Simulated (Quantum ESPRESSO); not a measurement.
# Angle-resolved view of monolayer T-CdI2, part 2 of 7

Wanted: the bands by layer, the work function or ionisation potential, and valence spectra of monolayer T-CdI2. Spin–orbit coupling is left out of the bands unless a step names it.

Quantum ESPRESSO 7.5; DFT, PBEsol, plane waves, ultrasoft GBRV pseudopotentials, scalar-relativistic.

So far, gap on the k-mesh (eV): step 2 (the crystal that the slab is cut from: self-consistent run) 2.23.

## Step 3: The crystal that the slab is cut from: levels for the DOS

The levels for the density of states are solved on the fixed potential, without another SCF cycle.

The input, nscf.in:

```
&control
  calculation = 'nscf'
  prefix = 'pes'
  outdir = './tmp'
  pseudo_dir = './pp'
  verbosity = 'high'
/
&system
  ibrav = 0
  nat = 9
  ntyp = 2
  ecutwfc = 40.0
  ecutrho = 200.0
  occupations = 'smearing'
  nbnd = 57
  smearing = 'fd'
  degauss = 0.00147
/
&electrons
  conv_thr = 5.4e-08
  mixing_beta = 0.5
  electron_maxstep = 120
  diago_full_acc = .true.
/
ATOMIC_SPECIES
I 126.9045 i_pbesol_v1.uspp.F.UPF
Cd 112.4140 cd_pbesol_v1.uspp.F.UPF
CELL_PARAMETERS angstrom
 4.288703176 0.000000000 0.000000000
 -2.144351588 3.714125899 0.000000000
 0.000000000 0.000000000 21.846846290
ATOMIC_POSITIONS crystal
I 0.000000000 0.000000000 0.745604680
I 0.000000000 0.000000000 0.254395320
I 0.666666667 0.333333333 0.588304260
I 0.666666667 0.333333333 0.921133200
I 0.333333333 0.666666667 0.411695740
I 0.333333333 0.666666667 0.078866800
Cd 0.000000000 0.000000000 0.000000000
Cd 0.333333333 0.666666667 0.666879760
Cd 0.666666667 0.333333333 0.333120240
K_POINTS automatic
12 12 2 0 0 0
```

Run with:

```console
$ OMP_NUM_THREADS=1 mpirun -n 4 pw.x -nk 4 -in nscf.in > nscf.out
```

The program printed:

```text
[banner, memory and clock lines left out]
Program PWSCF v.7.5 starts

          URL

     Atomic positions and unit cell read from directory:
     ./tmp/pes.save/

     Message from routine setup:
     using ibrav=0 with symmetry is DISCOURAGED, use correct ibrav instead

     G-vector sticks info

     bravais-lattice index     =            0
     lattice parameter (alat)  =       8.1045  a.u.
     unit-cell volume          =    2348.3778 (a.u.)^3
     number of atoms/cell      =            9
     number of atomic types    =            2
     number of electrons       =        78.00
     number of Kohn-Sham states=           57
     kinetic-energy cutoff     =      40.0000  Ry
     charge density cutoff     =     200.0000  Ry
     Exchange-correlation= SLA  PW   PSX  PSC
                           (   1   4  10   8   0   0   0)

     celldm(1)=   8.104474  celldm(2)=   0.000000  celldm(3)=   0.000000
     celldm(4)=   0.000000  celldm(5)=   0.000000  celldm(6)=   0.000000

     crystal axes: (cart. coord. in units of alat)
               a(1) = (   1.000000   0.000000   0.000000 )
               a(2) = (  -0.500000   0.866025   0.000000 )
               a(3) = (   0.000000   0.000000   5.094045 )

     reciprocal axes: (cart. coord. in units 2 pi/alat)
               b(1) = (  1.000000  0.577350 -0.000000 )
               b(2) = (  0.000000  1.154701  0.000000 )
               b(3) = (  0.000000 -0.000000  0.196308 )

     PseudoPot. # 1 for I  read from file:
     ./pp/i_pbesol_v1.uspp.F.UPF
     Pseudo is Ultrasoft + core correction, Zval =  7.0
     Generated by new atomic code, or converted to UPF format
     Using radial grid of  893 points,  6 beta functions with:
                l(1) =   0
                l(2) =   0
                l(3) =   1
                l(4) =   1
                l(5) =   2
                l(6) =   2
     Q(r) pseudized with  8 coefficients,  rinner =    1.500   1.500   1.500
                                                       1.500   1.500

     PseudoPot. # 2 for Cd read from file:
     ./pp/cd_pbesol_v1.uspp.F.UPF
     Pseudo is Ultrasoft + core correction, Zval = 12.0
     Generated by new atomic code, or converted to UPF format
     Using radial grid of  889 points,  6 beta functions with:
                l(1) =   0
                l(2) =   0
                l(3) =   1
                l(4) =   1
                l(5) =   2
                l(6) =   2
     Q(r) pseudized with  6 coefficients,  rinner =    1.000   1.000   1.000
                                                       1.000   1.000

     atomic species   valence    mass     pseudopotential
     I                 7.00   126.90450     I ( 1.00)
     Cd               12.00   112.41400     Cd( 1.00)

     12 Sym. Ops., with inversion, found

                                    s                        frac. trans.

      isym =  1     identity

 cryst.   s( 1) = (     1          0          0      )
                  (     0          1          0      )
                  (     0          0          1      )

 cart.    s( 1) = (  1.0000000  0.0000000  0.0000000 )
                  (  0.0000000  1.0000000  0.0000000 )
                  (  0.0000000  0.0000000  1.0000000 )

      isym =  2     180 deg rotation - cart. axis [1,0,0]

 cryst.   s( 2) = (     1          0          0      )
                  (    -1         -1          0      )
                  (     0          0         -1      )

 cart.    s( 2) = (  1.0000000  0.0000000  0.0000000 )
                  (  0.0000000 -1.0000000  0.0000000 )
                  (  0.0000000  0.0000000 -1.0000000 )

      isym =  3     120 deg rotation - cryst. axis [0,0,1]

 cryst.   s( 3) = (     0          1          0      )
                  (    -1         -1          0      )
                  (     0          0          1      )

 cart.    s( 3) = ( -0.5000000 -0.8660254  0.0000000 )
                  (  0.8660254 -0.5000000  0.0000000 )
                  (  0.0000000  0.0000000  1.0000000 )

      isym =  4     120 deg rotation - cryst. axis [0,0,-1]

 cryst.   s( 4) = (    -1         -1          0      )
                  (     1          0          0      )
                  (     0          0          1      )

 cart.    s( 4) = ( -0.5000000  0.8660254  0.0000000 )
                  ( -0.8660254 -0.5000000  0.0000000 )
                  (  0.0000000  0.0000000  1.0000000 )

      isym =  5     180 deg rotation - cryst. axis [0,1,0]

 cryst.   s( 5) = (    -1         -1          0      )
[...]
cart.    s( 5) = ( -0.5000000 -0.8660254  0.0000000 )
[...]
isym =  6     180 deg rotation - cryst. axis [1,1,0]

 cryst.   s( 6) = (     0          1          0      )
[...]
cart.    s( 6) = ( -0.5000000  0.8660254  0.0000000 )
[...]
isym =  7     inversion

 cryst.   s( 7) = (    -1          0          0      )
[...]
cart.    s( 7) = ( -1.0000000  0.0000000  0.0000000 )
[...]
isym =  8     inv. 180 deg rotation - cart. axis [1,0,0]

 cryst.   s( 8) = (    -1          0          0      )
[...]
cart.    s( 8) = ( -1.0000000  0.0000000  0.0000000 )
[...]
isym =  9     inv. 120 deg rotation - cryst. axis [0,0,1]

 cryst.   s( 9) = (     0         -1          0      )
[...]
cart.    s( 9) = (  0.5000000  0.8660254  0.0000000 )
[...]
isym = 10     inv. 120 deg rotation - cryst. axis [0,0,-1]

 cryst.   s(10) = (     1          1          0      )
[...]
cart.    s(10) = (  0.5000000 -0.8660254  0.0000000 )
[...]
isym = 11     inv. 180 deg rotation - cryst. axis [0,1,0]

 cryst.   s(11) = (     1          1          0      )
                  (     0         -1          0      )
                  (     0          0          1      )

 cart.    s(11) = (  0.5000000  0.8660254  0.0000000 )
                  (  0.8660254 -0.5000000  0.0000000 )
                  (  0.0000000  0.0000000  1.0000000 )

      isym = 12     inv. 180 deg rotation - cryst. axis [1,1,0]

 cryst.   s(12) = (     0         -1          0      )
                  (    -1          0          0      )
                  (     0          0          1      )

 cart.    s(12) = (  0.5000000 -0.8660254  0.0000000 )
                  ( -0.8660254 -0.5000000  0.0000000 )
                  (  0.0000000  0.0000000  1.0000000 )

   Cartesian axes

     site n.     atom                  positions (alat units)
         1        I      tau(   1) = (   0.0000000   0.0000000   3.7981437  )
[...]
Dynamical RAM for                 psi:      17.45 MB

     Dynamical RAM for                hpsi:      17.45 MB

     Dynamical RAM for                spsi:      17.45 MB

     Dynamical RAM for      wfcinit/wfcrot:      17.53 MB

     Dynamical RAM for           addusdens:      83.43 MB

     Check: negative core charge=   -0.000002

     The potential is recalculated from file :
     ./tmp/pes.save/charge-density

     negative rho (up, down):  6.297E-02 0.000E+00
     Starting wfcs are   51 randomized atomic wfcs +    6 random wfcs

     Band Structure Calculation
     Davidson diagonalization with overlap

     Computing kpt #:     1  of    10 on this pool

     Computing kpt #:     2  of    10 on this pool

     Computing kpt #:     3  of    10 on this pool

     Computing kpt #:     4  of    10 on this pool

     Computing kpt #:     5  of    10 on this pool

     Computing kpt #:     6  of    10 on this pool

     Computing kpt #:     7  of    10 on this pool

     Computing kpt #:     8  of    10 on this pool

     Computing kpt #:     9  of    10 on this pool

     Computing kpt #:    10  of    10 on this pool

     ethr =  6.92E-11,  avg # of iterations = 67.1

     End of band structure calculation

          k = 0.0000 0.0000 0.0000 ( 10037 PWs)   bands (ev):

    -8.8584  -8.8036  -8.7973  -8.3579  -8.3571  -8.2822  -4.3415  -4.3415
    -4.3413  -4.3413  -4.3374  -4.3374  -4.2277  -4.2236  -4.2217  -4.1520
    -4.1520  -4.1520  -4.1520  -4.1500  -4.1500  -0.3981  -0.0897  -0.0844
     2.0441   2.0530   2.7551   2.7551   2.7600   2.7600   2.7965   2.8095
     2.8095   3.0256   3.0256   3.0778   3.0778   3.0819   3.0819   5.4448
     6.1510   6.1521   7.4532   7.4780   7.4802   9.2393   9.2393   9.2931
     9.2931   9.2979   9.2979  10.8069  10.8342  10.9059  11.2720  11.3126
    11.8222

     occupation numbers
     1.0000   1.0000   1.0000   1.0000   1.0000   1.0000   1.0000   1.0000
     1.0000   1.0000   1.0000   1.0000   1.0000   1.0000   1.0000   1.0000
     1.0000   1.0000   1.0000   1.0000   1.0000   1.0000   1.0000   1.0000
     1.0000   1.0000   1.0000   1.0000   1.0000   1.0000   1.0000   1.0000
     1.0000   1.0000   1.0000   1.0000   1.0000   1.0000   1.0000   0.0000
     0.0000   0.0000   0.0000   0.0000   0.0000   0.0000   0.0000   0.0000
     0.0000   0.0000   0.0000   0.0000   0.0000   0.0000   0.0000   0.0000
     0.0000

          k = 0.0000 0.0000-0.0982 ( 10068 PWs)   bands (ev):

    -8.8434  -8.8384  -8.7764  -8.3872  -8.3074  -8.3038  -4.3415  -4.3415
    -4.3413  -4.3413  -4.3374  -4.3374  -4.2268  -4.2253  -4.2210  -4.1520
[...]
11.6231

     occupation numbers
[...]
0.0000

          k = 0.0000 0.0962 0.0000 ( 10010 PWs)   bands (ev):

[...]
11.4043

     occupation numbers
[...]
0.0000

          k = 0.0000 0.0962-0.0982 (  9990 PWs)   bands (ev):

[...]
11.5512

     occupation numbers
[...]
0.0000

          k = 0.0000 0.1925 0.0000 (  9996 PWs)   bands (ev):

[...]
11.3725

     occupation numbers
[...]
0.0000

          k = 0.0000 0.1925-0.0982 (  9988 PWs)   bands (ev):

[...]
11.2625

     occupation numbers
[...]
0.0000

          k = 0.0000 0.2887 0.0000 ( 10028 PWs)   bands (ev):

[...]
11.1750

     occupation numbers
[...]
0.0000

          k = 0.0000 0.2887-0.0982 ( 10028 PWs)   bands (ev):

[...]
11.1851

     occupation numbers
[...]
0.0000

          k = 0.0000 0.3849 0.0000 ( 10068 PWs)   bands (ev):

[...]
occupation numbers
[...]
k = 0.0000 0.3849-0.0982 ( 10028 PWs)   bands (ev):

[...]
occupation numbers
[...]
k = 0.0000 0.4811 0.0000 ( 10060 PWs)   bands (ev):

[...]
occupation numbers
[...]
k = 0.0000 0.4811-0.0982 ( 10030 PWs)   bands (ev):

[...]
occupation numbers
[...]
k = 0.0000-0.5774 0.0000 ( 10058 PWs)   bands (ev):

[...]
occupation numbers
[...]
k = 0.0000-0.5774-0.0982 ( 10060 PWs)   bands (ev):

[...]
occupation numbers
[...]
k = 0.0833 0.1443 0.0000 (  9994 PWs)   bands (ev):

[...]
occupation numbers
[...]
k = 0.0833 0.1443-0.0982 (  9990 PWs)   bands (ev):

[...]
occupation numbers
[...]
k = 0.0833 0.2406 0.0000 ( 10021 PWs)   bands (ev):

[...]
k = 0.0833 0.2406-0.0982 ( 10008 PWs)   bands (ev):

[...]
k = 0.0833 0.3368 0.0000 ( 10038 PWs)   bands (ev):

[...]
k = 0.0833 0.3368-0.0982 ( 10032 PWs)   bands (ev):

[...]
k = 0.0833 0.4330 0.0000 ( 10060 PWs)   bands (ev):

[...]
k = 0.0833 0.4330-0.0982 ( 10048 PWs)   bands (ev):

[...]
k = 0.0833 0.5292 0.0000 ( 10060 PWs)   bands (ev):

[...]
k = 0.0833 0.5292-0.0982 ( 10052 PWs)   bands (ev):

[...]
k = 0.1667 0.2887 0.0000 ( 10018 PWs)   bands (ev):

[...]
k = 0.1667 0.2887-0.0982 ( 10014 PWs)   bands (ev):

[...]
k = 0.1667 0.3849 0.0000 ( 10032 PWs)   bands (ev):

[...]
k = 0.1667 0.3849-0.0982 ( 10038 PWs)   bands (ev):

[...]
k = 0.1667 0.4811 0.0000 ( 10036 PWs)   bands (ev):

[...]
k = 0.1667 0.4811-0.0982 ( 10044 PWs)   bands (ev):

[...]
k = 0.1667 0.5774 0.0000 ( 10024 PWs)   bands (ev):

[...]
occupation numbers
[...]
k = 0.1667 0.5774-0.0982 ( 10046 PWs)   bands (ev):

[...]
occupation numbers
[...]
k = 0.2500 0.4330 0.0000 ( 10052 PWs)   bands (ev):

[...]
occupation numbers
[...]
k = 0.2500 0.4330-0.0982 ( 10038 PWs)   bands (ev):

[...]
occupation numbers
[...]
k = 0.2500 0.5292 0.0000 ( 10032 PWs)   bands (ev):

[...]
11.5002

     occupation numbers
[...]
0.0000

          k = 0.2500 0.5292-0.0982 ( 10028 PWs)   bands (ev):

[...]
11.5306

     occupation numbers
[...]
0.0000

          k = 0.3333 0.5774 0.0000 ( 10038 PWs)   bands (ev):

[...]
11.4873

     occupation numbers
[...]
0.0000

          k = 0.3333 0.5774-0.0982 ( 10032 PWs)   bands (ev):

[...]
10.6223  10.6223  10.6295  10.9134  10.9134  11.0304  11.2254  11.2464
    11.2464

     occupation numbers
     1.0000   1.0000   1.0000   1.0000   1.0000   1.0000   1.0000   1.0000
     1.0000   1.0000   1.0000   1.0000   1.0000   1.0000   1.0000   1.0000
     1.0000   1.0000   1.0000   1.0000   1.0000   1.0000   1.0000   1.0000
     1.0000   1.0000   1.0000   1.0000   1.0000   1.0000   1.0000   1.0000
     1.0000   1.0000   1.0000   1.0000   1.0000   1.0000   1.0000   0.0000
     0.0000   0.0000   0.0000   0.0000   0.0000   0.0000   0.0000   0.0000
     0.0000   0.0000   0.0000   0.0000   0.0000   0.0000   0.0000   0.0000
     0.0000

     the Fermi energy is     4.2815 ev
     (compare with:     4.2349 eV, computed in scf)

     XML data file, pseudopotentials, collected wavefunctions

                                        0.00s GPU  (     769 calls)
```

Wall time 1.8 min (4 MPI ranks of Intel Xeon 6975P-C (Granite Rapids), shared host).

Numbers from this step:

* Fermi energy: 4.281 eV

[end of part 2 of 7]

[Logs are printed without paths, hosts, clocks, repeated set-up lines and the standing remarks that a program may print on its own settings, such as how far it seeks lower states.]

[Hosts, paths, dates, database ids (printed as entryN), source tags and the programs' standing remarks are cut or masked in the printed files.]

[Maps of the electrostatic potential energy from the unnamed code leave out the sawtooth potential of an applied field or a dipole correction, so their vacuum need not be flat; work functions include it.]
